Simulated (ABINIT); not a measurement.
# How the form of the self-energy moves the gap of AgBr (Fm-3m), part 2 of 2

How much does the gap of AgBr (Fm-3m) depend on the approximation to the self-energy?

ABINIT 10.8.3; LDA and many-body steps on it, plane waves. Known limits of the many-body steps: not at the basis limit; d shell near the gap, gap tends to lie low; no spin-orbit coupling; coarse k mesh.

So far. Step 5 (G0W0, von der Linden-Horsch plasmon pole): Against G0W0 in ABINIT (4×4×4 mesh, 70 bands, screening to 141.5 eV, Godby-Needs plasmon pole), the gap moves by −0.192 eV. Step 6 (G0W0, Hybertsen-Louie plasmon pole): Against G0W0 in ABINIT (4×4×4 mesh, 70 bands, screening to 141.5 eV, Godby-Needs plasmon pole), the gap moves by −0.140 eV.

The database entry behind the starting cell differs from later determinations by our own check (about 0.6 % short of the room-temperature cell), so it need not match the best structure at ambient conditions.

## (7) One-shot COHSEX

This step: one-shot COHSEX on LDA, plane waves, norm-conserving pseudopotentials.

Input file run.abi:

```
acell 3*1.0 Angstrom
rprim 
  -0.000000000000 2.870150000000 2.870150000000
  2.870150000000 0.000000000000 2.870150000000
  2.870150000000 2.870150000000 0.000000000000
ntypat 2
znucl 47 35
natom 2
typat 1 2
xred 
  0.000000000000 0.000000000000 0.000000000000
  0.500000000000 0.500000000000 0.500000000000
pp_dirpath "pseudos"
pseudos "Ag.upf, Br.upf"
ecut 39
ngkpt 4 4 4
nshiftk 1
shiftk 0 0 0
kptopt 1
chksymbreak 0
istwfk *1
occopt 1
irdwfk 1
optdriver 4
nband 70
gwcalctyp 7
ecutsigx 39
symsigma 1
nkptgw 2
kptgw 
  0.5000000000 0.0000000000 0.0000000000
  0.0000000000 0.0000000000 0.0000000000
bdgw 
  12 15
  11 17
ecuteps 5.2
irdscr 1
indata_prefix "in"
outdata_prefix "out"
tmpdata_prefix "tmp"
```

On the command line:

```bash
OMP_NUM_THREADS=1 mpirun -n 4 abinit run.abi > log
```

The log of the run:

```text
.Version 10.8.3 of ABINIT. v10.8.2 released Aug 2026.

 Symmetries : space group Fm -3 m (#225); Bravais cF (face-center cubic)
[... echo of the input left out ...]
== DATASET  1 ==================================================================
-   mpi_nproc: 4, omp_nthreads: 1 (-1 if OMP is not activated)

--- !DatasetInfo
iteration_state: {dtset: 1, }
dimensions: {natom: 2, nkpt: 8, mband: 70, nsppol: 1, nspinor: 1, nspden: 1, mpw: 3727, }
cutoff_energies: {ecut:  39.0, pawecutdg:  -1.0, }
[...]
Band     E0 <VxcDFT>   SigX SigC(E0)      Z dSigC/dE  Sig(E)    E-E0       E
[...]
16  14.535 -11.722  -6.604  -5.654   1.000   0.000 -12.258  -0.536  13.999
       17  14.535 -11.722  -6.604  -5.654   1.000   0.000 -12.258  -0.536  13.999

== END DATASET(S) ==============================================================
================================================================================

 -outvars: echo values of variables after computation  --------
           etotal      0.0000000000E+00
            nband          70
             nkpt           8
          spgroup         225
 [... the other variables as echoed above ...]

 Calculation completed.
```

This step gave:

* quasiparticle gap on the points computed: 2.255 eV
* starting gap on the mesh: 0.3744 eV
* k of the valence top: 0.5, 0, 0
* k of the conduction bottom: 0, 0, 0
* least direct quasiparticle gap on the computed points: 4.419 eV

Against G0W0 in ABINIT (4×4×4 mesh, 70 bands, screening to 141.5 eV, Godby-Needs plasmon pole), the gap moves by +0.607 eV.

## (8) One-shot Hartree-Fock

This step: one-shot Hartree-Fock on LDA, plane waves, norm-conserving pseudopotentials.

Edit run.abi of step 7 so:

```diff
@@ -24,4 +24,4 @@
 optdriver 4
-nband 70
-gwcalctyp 7
+nband 17
+gwcalctyp 5
 ecutsigx 39
@@ -35,4 +35,4 @@
   11 17
-ecuteps 5.2
-irdscr 1
+ixc_sigma 40
+fftgw 31
 indata_prefix "in"
```

The log of the run:

```text
.Version 10.8.3 of ABINIT. v10.8.2 released Aug 2026.

 Symmetries : space group Fm -3 m (#225); Bravais cF (face-center cubic)
[... echo of the input left out ...]
== DATASET  1 ==================================================================
-   mpi_nproc: 4, omp_nthreads: 1 (-1 if OMP is not activated)

--- !DatasetInfo
iteration_state: {dtset: 1, }
dimensions: {natom: 2, nkpt: 8, mband: 17, nsppol: 1, nspinor: 1, nspden: 1, mpw: 3727, }
cutoff_energies: {ecut:  39.0, pawecutdg:  -1.0, }
[...]
Band     E0 <VxcDFT>   SigX SigC(E0)      Z dSigC/dE  Sig(E)    E-E0       E
[...]
16  14.535 -11.722  -6.604   0.000   1.000   0.000  -6.604   5.118  19.653
       17  14.535 -11.722  -6.604   0.000   1.000   0.000  -6.604   5.118  19.653

== END DATASET(S) ==============================================================
================================================================================

 -outvars: echo values of variables after computation  --------
           etotal      0.0000000000E+00
            nband          17
             nkpt           8
          spgroup         225
 [... the other variables as echoed above ...]

 Calculation completed.
```

Numbers from this step:

```
quasiparticle gap on the points computed              : 9.163 eV
starting gap on the mesh                              : 0.3744 eV
k of the valence top                                  : 0.5, 0, 0
k of the conduction bottom                            : 0, 0, 0
least direct quasiparticle gap on the computed points : 10.25 eV
```

Against G0W0 in ABINIT (4×4×4 mesh, 70 bands, screening to 141.5 eV, Godby-Needs plasmon pole), the gap moves by +7.515 eV.

## (9) Side by side

| run | mesh | bands | screening cutoff (eV) | DFT gap (eV) | gap on the mesh (eV) | direct (eV) | ε∞ used |
| --- | --- | --- | --- | --- | --- | --- | --- |
| G0W0, Godby-Needs plasmon pole | 4×4×4 | 70 | 141.5 | 0.374 | 1.648 | 3.686 | 7.75 |
| G0W0, von der Linden-Horsch plasmon pole | 4×4×4 | 70 | 141.5 | 0.374 | 1.456 | 3.732 | 7.75 |
| G0W0, Hybertsen-Louie plasmon pole | 4×4×4 | 70 | 141.5 | 0.374 | 1.508 | 3.767 | 7.75 |
| one-shot COHSEX | 4×4×4 | 70 | 141.5 | 0.374 | 2.255 | 4.419 | 7.75 |
| one-shot Hartree-Fock | 4×4×4 | - | - | 0.374 | 9.163 | 10.247 | - |

## (10) Outcome

| Quantity | Value |
| --- | --- |
| G0W0, Godby-Needs plasmon pole | 1.648 eV |
| G0W0, von der Linden-Horsch plasmon pole | 1.456 eV |
| G0W0, Hybertsen-Louie plasmon pole | 1.508 eV |
| one-shot COHSEX | 2.255 eV |
| one-shot Hartree-Fock | 9.163 eV |
| known limits | not at the basis limit; d shell near the gap, gap tends to lie low; no spin-orbit coupling; coarse k mesh |

G0W0, von der Linden-Horsch plasmon pole: −0.192 eV against G0W0, Godby-Needs plasmon pole. G0W0, Hybertsen-Louie plasmon pole: −0.140 eV against G0W0, Godby-Needs plasmon pole. One-shot COHSEX: +0.607 eV against G0W0, Godby-Needs plasmon pole. One-shot Hartree-Fock: +7.515 eV against G0W0, Godby-Needs plasmon pole. Bare exchange alone opens the gap to 9.16 eV; against G0W0, correlation takes back 7.52 eV. Static COHSEX lies above G0W0: it lacks the factor Z and overstates the Coulomb hole of the filled states. Bands and cutoff are finite, so the gap is not at the basis limit. The miss can reach some tenths of an eV and take either sign; the mesh is an error of its own. In the G0W0 runs levels were corrected at 2 k points alone, so a gap called «on the mesh» is the least over those, and an edge elsewhere would be missed. The 4×4×4 mesh is coarse for this cell, which bears on the long-range parts of exchange and screening. A d shell, filled or nearly so, lies near the gap. One-shot GW converges very slowly in bands there, not always from below, and on a semilocal start the gap tends to come out low; starts rich in exact exchange can overshoot instead. The many-body steps are scalar-relativistic: spin-orbit coupling is not in them.

[Paths, hosts, dates, memory and timing lines, banners, echoed tables and standing remarks are left out of the program output.]

[Logs are printed without paths, hosts, clocks, repeated set-up lines and the standing remarks that a program may print on its own settings, such as how far it seeks lower states.]

[Runs of the session that timed out or met a known fault of the program may be left out.]

[Hosts, paths, dates, database ids (printed as entryN), source tags and the programs' standing remarks are cut or masked in the printed files.]

[G0W0 gaps are taken among the corrected bands and points alone; a level outside them can change the order at an edge.]

[Where the unnamed code stands beside ABINIT at settings called matched, ABINIT's density can come from a denser mesh and the files from another edition; pairs whose starting gaps differed by over 0.03 eV were left out, so agreement reads better than it is.]
